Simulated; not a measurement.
# Quasiparticle gap of ReS2 (layers cut from the bulk crystal), part 2 of 3

How far does one-shot GW move the PBE gap of ReS2 (layers cut from the bulk crystal)?

PBE, then G0W0 on it, plane waves, PAW. Known limits of the many-body steps: not at the basis limit; coarse mesh for a sheet; no spin polarisation; d states lean on the start; no spin-orbit coupling.

So far: Starting point; Relaxing the structure.

## (3) Bands along the symmetry lines

The cheap functional maps the bands first; the places of the edges decide which points the dearer methods must see.

This step: DFT, PBE, plane waves, PAW; PAW set soft_1.

The cell differs from the one that the last finished run ended in (c 34.100 → 30.200 Å).

File input.yaml:

```yaml
crystal:
  lattice:
    - [6.357665358, -0.0033767566, 0.0]
    - [3.1190911668, 5.6574047747, 0.0]
    - [0.0, 0.0, 30.2]
  atoms:
    - { symbol: S, position: [0.3582683423, 0.7692635597, 0.4419683551] }
    - { symbol: S, position: [0.8957908131, 0.7245980455, 0.4478436951] }
    - { symbol: S, position: [0.8586218764, 0.263152861, 0.4549781109] }
    - { symbol: S, position: [0.395811389, 0.2329638561, 0.4604979268] }
    - { symbol: Re, position: [0.6518401096, 0.6405335474, 0.4982297783] }
    - { symbol: Re, position: [0.2240202838, 0.6145324422, 0.4995560248] }
    - { symbol: Re, position: [0.2011098174, 0.042763961, 0.5004439227] }
    - { symbol: Re, position: [0.7732895946, 0.0167629048, 0.5017704558] }
    - { symbol: S, position: [0.0293191229, 0.4243345861, 0.5395020861] }
    - { symbol: S, position: [0.5665070909, 0.3941453228, 0.5450222655] }
    - { symbol: S, position: [0.5293389274, 0.9327025765, 0.552156292] }
    - { symbol: S, position: [0.0668624227, 0.8880363369, 0.5580316449] }
  periodic: [true, true, false]
kpoints:
  mp_grid: { grid: [3, 3, 1] }
  band_path:
    path:
      - [0, 0, 0]
      - [0.5, 0, 0]
      - [0.6666666666667, 0.3333333333333, 0]
      - [0, 0, 0]
    npoints: 10
hamiltonian:
  xc: pbe
  pseudopotentials: { kind: paw, paw: { folder: soft_1 } }
scf:
  occupations: { method: fermi_dirac, width: 0.02 }
  n_extra_bands: 8
output:
  eigenvalues: true
  forces: true
  stress: true
  write_density: true
  write_potential: true
  elf: true
  volumetric_format: npy
```

Run with:

```console
dft run input.yaml --threads 3 --pin off --max-ram 92160MiB --backend cuda --events-out ev --progress --plain --runs-dir out --devices 1 --max-vram 13GiB
```

Numbers of over 12 decimals in the logs are rounded to 6 here.

Log:

```text
Warning: the atoms were moved onto the symmetric positions of the space group found under crystal.symmetry.tolerance 1.0e-5 (fractional; no operation is sought that the atoms, as they stand in a round, miss by more than twice it, and no atom is moved by as much as it), and the run uses the moved positions. Before a round's move an operation carried an atom to 1.45e-5 Å from where it should land, the largest such dist [...]
[...]
GPUs: using 1 of 1 available (devices: 1).
[...]
GPU FFT provider: cuFFT
GPU libraries: cuBLAS 13.8.2, cuFFT 12.4.0, cuSOLVER 12.3.4
Crystal: 12 atoms, lattice volume = 1086.548 Å³
Basis set: ecut = 420 eV, 21233 PW (Γ), exchange–correlation on 90×90×432 points (8 copies of the dense FFT grid, shifted against one another)
Bands: 62, of which v1, the nominal top of the filled ones, is band 54 counted from 1 (53 counted from 0)
Symmetry: 2 space group operations
[...]
k-points: 5 of 9
[...]
GPU buffer pool allocated for 437400 grid points (all kernels)
[...]
SCF iter   1: F=—  HF=-50701.990444 eV  |F-HF|=—  |Δ(HF+E_count)|=         —  Δρ=2.10e-2  dr2=4.71e0  ethr=3.10e-3  ⟨swp⟩=14.6  Hψ=2203  notcnv=0
[...]
SCF iter  11: F=-50700.627646 eV  HF=-50700.627646 eV  |F-HF|=7.49e-10  |Δ(HF+E_count)|=   7.07e-9  Δρ=1.09e-6  dr2=1.73e-8  ethr=9.26e-11  ⟨swp⟩=33.0  Hψ=4188  notcnv=0
SCF 1 converged in 11 iterations: F = -50700.627646 eV  dr2 = 1.73e-8
[...]
NSCF: frozen V_eff on 31 k-points
SCF converged after 11 iterations
Free energy (F): -50700.627646 eV
[...]
Internal energy: -50700.627646 eV  (E = F + TS)
E sigma→0 (E₀):  -50700.627646 eV
Fermi energy:    -5.059534 eV
[...]
--- Forces (eV/Å), atoms counted from 1 ---
  atom   1  S     -0.00709560     0.01302742    -0.10365551
  atom   2  S      0.00602914     0.00090204    -0.09840331
  atom   3  S     -0.00367296     0.00557942    -0.08299996
  atom   4  S      0.00273417    -0.00496759    -0.07017251
  atom   5  Re     0.00053062    -0.00995945    -0.01328009
  atom   6  Re     0.00394025     0.00026998    -0.00133581
  atom   7  Re    -0.00394025    -0.00026998     0.00133581
  atom   8  Re    -0.00053062     0.00995945     0.01328009
  atom   9  S     -0.00273417     0.00496759     0.07017251
  atom  10  S      0.00367296    -0.00557942     0.08299996
  atom  11  S     -0.00602914    -0.00090204     0.09840331
  atom  12  S      0.00709560    -0.01302742     0.10365551
  max |Σ_I F_I| component: 1.73e-18 eV/Å
--- 2D stress c σ (N/m, compression-positive) ---
        1.602069      -0.006004       0.000000
       -0.006004       1.603199       0.000000
        0.000000       0.000000       0.000000
  P = ½ c Tr σ = 1.6026 N/m
--- Band table (eV; the first three rows and the last of 5) ---
  k-point 0: bands = [... 50 lower, -6.2318, -6.2065, -6.0565, -5.7954, -4.3257, -3.7289, -3.6283, -3.4997, ... 4 higher]
  k-point 1: bands = [... 50 lower, -6.5603, -6.3438, -5.9790, -5.8577, -4.0896, -3.7249, -3.6326, -3.5540, ... 4 higher]
  k-point 2: bands = [... 50 lower, -6.4504, -6.3952, -6.3248, -5.8932, -4.0516, -3.7195, -3.6160, -3.5358, ... 4 higher]
  k-point 4: bands = [... 50 lower, -6.5768, -6.4013, -6.2458, -6.1252, -4.0629, -3.9645, -3.6947, -3.4952, ... 4 higher]
```

The job ended after 10 s (1 × NVIDIA H100 80GB HBM3 (shared by 6 runs) with 3 threads of AMD EPYC 7R13 (Zen 3), shared host; peak memory 1.3 GiB).

The column dr2 measures how far the density is from self-consistency, as an energy; F and HF (Harris–Foulkes) agree once it is small.

Numbers from this step:

| Item | Value |
| --- | --- |
| filled bands | 54 |
| gap | 1.450 eV |
| valence top at | k = (0.133, 0.067, 0.000) |
| conduction bottom at | Γ |
| least direct gap | 1.470 eV |
| cell height | 30.2 Å |
| thickness between outer atoms | 3.505 Å |
| ionisation potential (top face) | 5.776 eV |
| electron affinity (top face) | 4.326 eV |

The gap is indirect, with the least direct gap 0.020 eV higher.

Electronic bands along the path, in eV, zero at the top of the highest nominally filled band:

| point | band 51 | band 52 | band 53 | band 54 | band 55 | band 56 | band 57 | band 58 |
| --- | --- | --- | --- | --- | --- | --- | --- | --- |
| Γ | -0.46 | -0.43 | -0.28 | -0.02 | 1.45 | 2.05 | 2.15 | 2.28 |
| halfway | -0.68 | -0.60 | -0.48 | -0.04 | 1.71 | 2.04 | 2.12 | 2.23 |
| M | -0.72 | -0.69 | -0.45 | -0.32 | 1.75 | 2.05 | 2.06 | 2.26 |
| halfway | -0.73 | -0.68 | -0.51 | -0.34 | 1.71 | 1.91 | 2.07 | 2.32 |
| K | -0.80 | -0.63 | -0.47 | -0.35 | 1.71 | 1.81 | 2.08 | 2.28 |
| halfway | -0.73 | -0.58 | -0.53 | -0.17 | 1.60 | 1.95 | 2.18 | 2.28 |
| Γ | -0.46 | -0.43 | -0.28 | -0.02 | 1.45 | 2.05 | 2.15 | 2.28 |

ELF in the ca plane at fractional y = 0.017, with atoms of Re within 0.2 Å of it. It is the smooth field of the valence electrons, not physical close to the nuclei.

Values, 9 rows by 16 columns, each cell a mean:
```
0.00 0.00 0.00 0.00 0.00 0.01 0.08 0.22 0.35 0.41 0.78 0.72 0.23 0.01 0.00 0.00
0.00 0.00 0.00 0.00 0.00 0.01 0.06 0.23 0.60 0.52 0.41 0.21 0.03 0.00 0.00 0.00
0.00 0.00 0.00 0.00 0.00 0.01 0.05 0.19 0.57 0.49 0.31 0.09 0.01 0.00 0.00 0.00
0.00 0.00 0.00 0.00 0.00 0.01 0.08 0.29 0.25 0.51 0.79 0.65 0.15 0.01 0.00 0.00
0.00 0.00 0.00 0.00 0.00 0.01 0.14 0.34 0.21 0.57 0.70 0.86 0.32 0.01 0.00 0.00
0.00 0.00 0.00 0.00 0.00 0.02 0.08 0.22 0.27 0.49 0.79 0.61 0.13 0.00 0.00 0.00
0.00 0.00 0.00 0.00 0.00 0.06 0.23 0.31 0.61 0.48 0.27 0.07 0.01 0.00 0.00 0.00
0.00 0.00 0.00 0.00 0.00 0.03 0.14 0.26 0.59 0.48 0.59 0.42 0.09 0.00 0.00 0.00
0.00 0.00 0.00 0.00 0.00 0.01 0.06 0.20 0.34 0.43 0.80 0.80 0.30 0.02 0.00 0.00
```
Columns run along c (16.0 Å, from fractional 0.21 to 0.74 of the cell), rows up along a (6.4 Å). Atoms in or near the plane, at fractional coordinates: Re at (0.50, 0.20), Re at (0.50, 0.77).

Electrostatic potential energy in the ca plane at fractional y = 0.017, with atoms of Re within 0.2 Å of it. With pseudopotentials it is smooth inside the atoms' cores, unlike the true potential.

Ten even steps from '0' (-53 eV) to '9' (0 eV), each cell a mean:
```
99999999999999999988778865689999999999999999
99999999999999999975224788899999999999999999
99999999999999999861000589999999999999999999
99999999999999999840000489999999999999999999
99999999999999999850000589999999999999999999
99999999999999999974114788999999999999999999
99999999999999999988767766799999999999999999
99999999999999999999888622489999999999999999
99999999999999999999998510379999999999999999
99999999999999999998888632589999999999999999
99999999999999999987557777899999999999999999
99999999999999999862003789999999999999999999
99999999999999999840000589999999999999999999
99999999999999999840000589999999999999999999
99999999999999999861002688899999999999999999
99999999999999999986446776689999999999999999
99999999999999999988888864579999999999999999
```
Columns run along c (16.0 Å, from fractional 0.26 to 0.79 of the cell; values clipped at the 3rd and 97th percentile), rows up along a (6.4 Å). Atoms in or near the plane, at fractional coordinates: Re at (0.50, 0.20), Re at (0.50, 0.77).

## (4) The quasiparticle correction

Now the one-shot GW correction: screening in the RPA, then the self-energy of the levels asked for. This step takes PAW set soft_1 files.

This step: G0W0 on PBE, plane waves, PAW; PAW set soft_1.

input.yaml, as its differences from that of step 3:

```diff
@@ -21,9 +21,2 @@
   mp_grid: { grid: [3, 3, 1] }
-  band_path:
-    path:
-      - [0, 0, 0]
-      - [0.5, 0, 0]
-      - [0.6666666666667, 0.3333333333333, 0]
-      - [0, 0, 0]
-    npoints: 10
 hamiltonian:
@@ -32,11 +25,9 @@
 scf:
-  occupations: { method: fermi_dirac, width: 0.02 }
-  n_extra_bands: 8
-output:
-  eigenvalues: true
-  forces: true
-  stress: true
-  write_density: true
-  write_potential: true
-  elf: true
-  volumetric_format: npy
+  occupations: { method: fixed }
+  convergence: { dr2_threshold: 1.0e-10 }
+gw:
+  n_empty_bands: 1602
+  ecut_chi: 75.0
+  qp_bands: [v4, c4]
+  qp_kpoints: band_edges
+  screening: { model: contour_deformation }
```

Log:

```text
[...]
GPUs: using 1 of 1 available (devices: 1).
[...]
GPU FFT provider: cuFFT
GPU libraries: cuBLAS 13.8.2, cuFFT 12.4.0, cuSOLVER 12.3.4
Crystal: 12 atoms, lattice volume = 1086.548 Å³
Basis set: ecut = 420 eV, 21233 PW (Γ)
Bands: 66, of which v1, the nominal top of the filled ones, is band 54 counted from 1 (53 counted from 0)
Symmetry: 2 space group operations
[...]
k-points: 5 of 9
[...]
GPU buffer pool allocated for 437400 grid points (all kernels)
[...]
SCF iter   1: F=—  HF=-50701.979710 eV  |F-HF|=—  |Δ(HF+E_count)|=         —  Δρ=2.10e-2  dr2=4.71e0  ethr=3.10e-3  ⟨swp⟩=7.4  Hψ=1947  notcnv=0  defer=44
[...]
SCF iter  15: F=-50700.627820 eV  HF=-50700.627820 eV  |F-HF|=2.91e-11  |Δ(HF+E_count)|=  7.28e-11  Δρ=2.95e-8  dr2=1.12e-11  ethr=1.00e-12  ⟨swp⟩=23.0  Hψ=1779  notcnv=0
SCF 1 converged in 15 iterations: F = -50700.627820 eV  dr2 = 1.12e-11
[...]
the band table was solved once the SCF had ended and its energy, with any forces and stress, was formed, with the checks that follow a solve (2023 applications of the Hamiltonian). They found nothing against the state; the energy, forces and stress were not computed again (output.eigenvalues in the input reference)
[...]
G₀W₀ screening: q 1/5
[... further progress lines ...]
[...]
SCF converged after 15 iterations
Free energy (F): -50700.627820 eV
[...]
Internal energy: -50700.627820 eV  (E = F + TS)
E sigma→0 (E₀):  -50700.627820 eV
Fermi energy:    -5.795193 eV
[...]
--- Band table (eV; the first three rows and the last of 5) ---
  k-point 0: bands = [... 50 lower, -6.2315, -6.2062, -6.0563, -5.7952, -4.3254, -3.7287, -3.6280, -3.4995, ... 8 higher]
  k-point 1: bands = [... 50 lower, -6.5601, -6.3436, -5.9787, -5.8575, -4.0893, -3.7247, -3.6323, -3.5538, ... 8 higher]
  k-point 2: bands = [... 50 lower, -6.4502, -6.3950, -6.3246, -5.8930, -4.0514, -3.7193, -3.6158, -3.5356, ... 8 higher]
  k-point 4: bands = [... 50 lower, -6.5766, -6.4011, -6.2456, -6.1250, -4.0627, -3.9643, -3.6945, -3.4950, ... 8 higher]
--- G₀W₀: contour deformation, 7 samples at zero and on the imaginary axis and 1 off it, 9 q-points, 1602 empty bands' worth ---
  eigenvalues of the whole cell's RPA ε∞ on this k-mesh (on a slab, of 1 + 4πα/V) = 1.1595, 3.5877, 3.8528; static W/v taken at q = 0 is 0.481883
  gw.qp_kpoints: band_edges: 5 of 5 stored k-points solved, in 1 pass; an edge of the gap read off the rows below is read off those points alone
    ik  band        ε_KS         Σx   Σc(E_QP)       V_xc       Z   E_QP_lin       E_QP  E_QP is
     0    51     -6.2315   -19.2269     1.9640   -16.9396  0.7259    -6.5579    -6.5548  root
     0    52     -6.2062   -21.7095     1.4496   -20.0960  0.7274    -6.3708    -6.3701  root
     0    53     -6.0563   -20.3728     1.8181   -18.3209  0.7304    -6.2915    -6.2901  root
     0    54     -5.7952   -21.3328     1.2956   -19.8685  0.7308    -5.9645    -5.9638  root
     0    55     -4.3254   -15.7577    -2.9772   -19.3559  0.7325    -3.6942    -3.7046  root
     0    56     -3.7287   -16.0983    -3.3435   -20.1320  0.7284    -3.0239    -3.0385  root
     0    57     -3.6280   -17.1891    -3.4845   -21.3810  0.7222    -2.9033    -2.9207  root
     0    58     -3.4995   -18.4965    -3.6100   -22.8379  0.7207    -2.7488    -2.7681  root
     1    51     -6.5601   -19.7677     1.9616   -17.4936  0.7222    -6.8755    -6.8726  root
     1    52     -6.3436   -19.7277     1.8814   -17.5342  0.7228    -6.6586    -6.6557  root
     1    53     -5.9787   -21.1636     1.5696   -19.4017  0.7265    -6.1720    -6.1710  root
     1    54     -5.8575   -21.3856     1.5081   -19.7105  0.7288    -6.0252    -6.0245  root
     1    55     -4.0893   -15.4066    -3.1834   -19.2170  0.7324    -3.4511    -3.4623  root
     1    56     -3.7247   -17.6605    -3.4191   -21.7836  0.7262    -3.0048    -3.0207  root
     1    57     -3.6323   -15.8389    -3.4743   -19.9822  0.7248    -2.9484    -2.9633  root
     1    58     -3.5538   -16.5465    -3.6240   -20.8801  0.7268    -2.8274    -2.8442  root
     2    51     -6.4502   -20.1645     1.8559   -18.0283  0.7235    -6.7328    -6.7305  root
     2    52     -6.3950   -20.9123     1.8220   -18.8559  0.7209    -6.6310    -6.6294  root
     2    53     -6.3246   -19.9486     1.8668   -17.7818  0.7235    -6.6272    -6.6246  root
     2    54     -5.8930   -20.8246     1.6364   -18.9628  0.7287    -6.1197    -6.1184  root
     2    55     -4.0514   -16.2313    -3.3492   -20.2458  0.7314    -3.3730    -3.3861  root
     2    56     -3.7193   -15.4240    -3.3362   -19.4042  0.7299    -3.0624    -3.0752  root
     2    57     -3.6158   -17.2789    -3.4558   -21.4298  0.7246    -2.9043    -2.9206  root
     2    58     -3.5356   -16.0017    -3.4814   -20.1567  0.7241    -2.8463    -2.8621  root
     3    51     -6.4459   -20.3165     1.9708   -18.0758  0.7193    -6.7181    -6.7158  root
     3    52     -6.2903   -19.5766     1.8797   -17.3793  0.7239    -6.6109    -6.6080  root
     3    53     -6.2556   -20.5840     1.7667   -18.5574  0.7255    -6.5174    -6.5155  root
     3    54     -5.9312   -21.1103     1.5518   -19.3612  0.7283    -6.1294    -6.1284  root
     3    55     -4.0304   -16.9213    -3.2386   -20.8330  0.7283    -3.3440    -3.3574  root
     3    56     -3.9285   -16.6079    -3.2300   -20.4957  0.7287    -3.2578    -3.2707  root
     3    57     -3.6853   -15.6926    -3.6014   -19.9810  0.7313    -2.9834    -2.9983  root
     3    58     -3.5175   -15.6826    -3.5096   -19.8641  0.7245    -2.8299    -2.8456  root
     4    51     -6.5766   -20.2413     2.0022   -17.9493  0.7190    -6.8691    -6.8664  root
     4    52     -6.4011   -20.2797     1.7756   -18.2564  0.7237    -6.6505    -6.6488  root
     4    53     -6.2456   -20.0126     1.9112   -17.8216  0.7212    -6.5276    -6.5254  root
     4    54     -6.1250   -21.0973     1.7374   -19.1374  0.7238    -6.3488    -6.3475  root
     4    55     -4.0627   -16.7301    -3.2688   -20.6727  0.7298    -3.3755    -3.3888  root
     4    56     -3.9643   -15.4390    -3.4261   -19.5269  0.7312    -3.2894    -3.3025  root
     4    57     -3.6945   -15.2958    -3.3848   -19.3280  0.7293    -3.0340    -3.0471  root
     4    58     -3.4950   -15.6440    -3.6129   -19.9338  0.7280    -2.8023    -2.8182  root
```

Run time: 83 s. Hardware: 1 × NVIDIA H100 80GB HBM3 (shared by 6 runs) with 3 threads; peak memory 6.5 GiB; 1.7 min of CPU time.

Numbers from this step:

```yaml
bands_summed: 1656
plane_waves_in_the_screening_matrix: 1613
q_points_in_the_mesh: 9
g0w0_gap_on_the_mesh: 2.259 eV
k_of_the_valence_top: 0, 0, 0
k_of_the_conduction_bottom: 0, 0, 0
starting_gap_on_the_mesh: 1.470 eV
z_at_the_valence_top: 0.7308
z_at_the_conduction_bottom: 0.7325
least_direct_g0w0_gap_on_the_computed_points: 2.259 eV
```

The gap on the mesh goes from 1.47 eV to 2.26 eV, a correction of +0.79 eV. Between the two edge states, bare exchange in place of the xc potential would open the gap by 5.06 eV, and correlation takes back 4.27 eV.

Limits: finite bands, cutoff and mesh; coarse mesh for a sheet; no spin polarisation; d states lean on the start; no spin-orbit coupling. v1 is the top filled band, c1 the lowest empty one. Levels before and after the correction, in eV, zero at the valence-band top of each column:

|  | conduction bottom | valence top |
| --- | --- | --- |
| Kohn-Sham | 1.47 | 0.00 |
| G0W0 | 2.26 | 0.00 |

|  | level | occupation | energy (eV) |
| --- | --- | --- | --- |
| Kohn-Sham | Γ v4 | 2 | -0.436 |
| Kohn-Sham | Γ v3 | 2 | -0.411 |
| Kohn-Sham | Γ v2 | 2 | -0.261 |
| Kohn-Sham | Γ v1 | 2 | 0.000 |
| Kohn-Sham | Γ c1 | 0 | 1.470 |
| Kohn-Sham | Γ c2 | 0 | 2.067 |
| Kohn-Sham | Γ c3 | 0 | 2.167 |
| Kohn-Sham | Γ c4 | 0 | 2.296 |
| G0W0 | Γ v4 | 2 | -0.591 |
| G0W0 | Γ v3 | 2 | -0.406 |
| G0W0 | Γ v2 | 2 | -0.326 |
| G0W0 | Γ v1 | 2 | 0.000 |
| G0W0 | Γ c1 | 0 | 2.259 |
| G0W0 | Γ c2 | 0 | 2.925 |
| G0W0 | Γ c3 | 0 | 3.043 |
| G0W0 | Γ c4 | 0 | 3.196 |

The parts of the quasiparticle energy at the two band edges (eV; QP = start + Σx + Σc − Vxc):

| run | edge | start | Σx | Σc | Vxc | Z | QP |
| --- | --- | --- | --- | --- | --- | --- | --- |
| G0W0 | valence top | -5.80 | -21.33 | 1.30 | -19.87 | 0.73 | -5.96 |
| G0W0 | conduction bottom | -4.33 | -15.76 | -2.98 | -19.36 | 0.73 | -3.70 |

The mesh misses an edge: the PBE gap is 1.47 eV on it and 1.45 eV over path and its own mesh together. Taking the shift of +0.79 eV as rigid gives 2.24 eV for the zone.

(Continued in part 3 of 3.)

[Paths, hosts, dates, memory and timing lines, banners, echoed tables and standing remarks are left out of the program output.]

[Logs are printed without paths, hosts, clocks, repeated set-up lines and the standing remarks that a program may print on its own settings, such as how far it seeks lower states.]

[Runs of the session that timed out or met a known fault of the program may be left out.]

[Cells called generated may have been cut or substituted from an entry of the Crystallography Open Database or the Materials Project.]

[Hosts, paths, dates, database ids (printed as entryN), source tags and the programs' standing remarks are cut or masked in the printed files.]
